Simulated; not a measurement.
# InP: B_T against temperature, fitted and tested on a withheld row

The database entry behind the starting cell differs from later determinations by our own check (0.1 to 0.3 % short, probably kX units), so it need not match the best structure at ambient conditions.

System: InP, 1 In and 1 P in the cell, space group F-43m. Cell as run: a = 4.255, b = 4.255, c = 4.255 Å, angles 60.0, 60.0, 60.0°, 2 atoms. From the study “How InP (F-43m) expands on warming”.

Method: DFT RPBE, scalar-relativistic, plane waves, PAW. Settings shared by all rows: cutoff 487.2 eV, 12×12×12 k-mesh, fixed occupations, 4×4×4 q-mesh. The program's warnings: phonon interpolation lacks quadrupole term and thermal expansion settings.

Quasi-harmonic; a, b, c are the run's own cell vectors.

The table, with one value held back:

```csv
temperature (K),B_T (GPa)
0,53.41
50,53.34
100,53.10
150,52.75
200,52.35
250,51.94
298.15,51.52
300,51.51
350,51.07
400,50.64
450,50.20
500,49.76
550,49.31
600,48.87
650,?
700,47.98
750,47.53
800,47.08
```

Q: Choose a law, fit it, and give the withheld B_T (temperature = 650 K).

**Law.** Once most modes are excited, both the growth of the volume and the vibrations' own part of the curvature go almost in proportion to T, so B_T is close to a straight line. Only rows from 300 K up are used. In symbols, B_T = c0 + c1 τ, τ = T/100 K, with B_T in GPa.

**Fit.** Least squares on 10 rows: the means are 5.4 for τ and 49.395 for the value; the sums about the means are Sxx = 26.4 and Sxy = -23.395. So c1 = Sxy/Sxx = -0.88617 and c0 = 49.395 − c1 × 5.4 = 54.1803.

```csv
temperature (K),τ,computed,fit,computed − fit
300,3,51.51,51.522,-0.012
350,3.5,51.07,51.079,-0.009
400,4,50.64,50.636,0.004
450,4.5,50.20,50.193,0.007
500,5,49.76,49.749,0.011
550,5.5,49.31,49.306,0.004
600,6,48.87,48.863,0.007
700,7,47.98,47.977,0.003
750,7.5,47.53,47.534,-0.004
800,8,47.08,47.091,-0.011
```

The modulus falls by 0.886 GPa for each 100 K, 1.7 % of its value at 300 K.

**Prediction.** At temperature = 650 K, τ = 6.5, so the law predicts 48.420 GPa. The computed value is 48.42 GPa, within one unit of its last digit of the prediction. The row lies between fitted rows, so this is an interpolation. The miss is of the size of the rounding of the printed values.

Measured cost: 28 min on 4 threads of Arm Neoverse V2, shared host (DFPT phonons and thermal expansion, RPBE, InP, 2 atoms, k-mesh 12×12×12, cutoff 487.2 eV, q-mesh 4×4×4).

[Logs are printed without paths, hosts, clocks, repeated set-up lines and the standing remarks that a program may print on its own settings, such as how far it seeks lower states.]

[Hosts, paths, dates, database ids (printed as entryN), source tags and the programs' standing remarks are cut or masked in the printed files.]

[A step with changed settings may run another functional than the one named; its input shows which.]

[Pressures of single members of a volume series are the stress at the run's cutoff; with an incomplete basis they can lie off −dE/dV of the same runs, and they are not shown converged.]
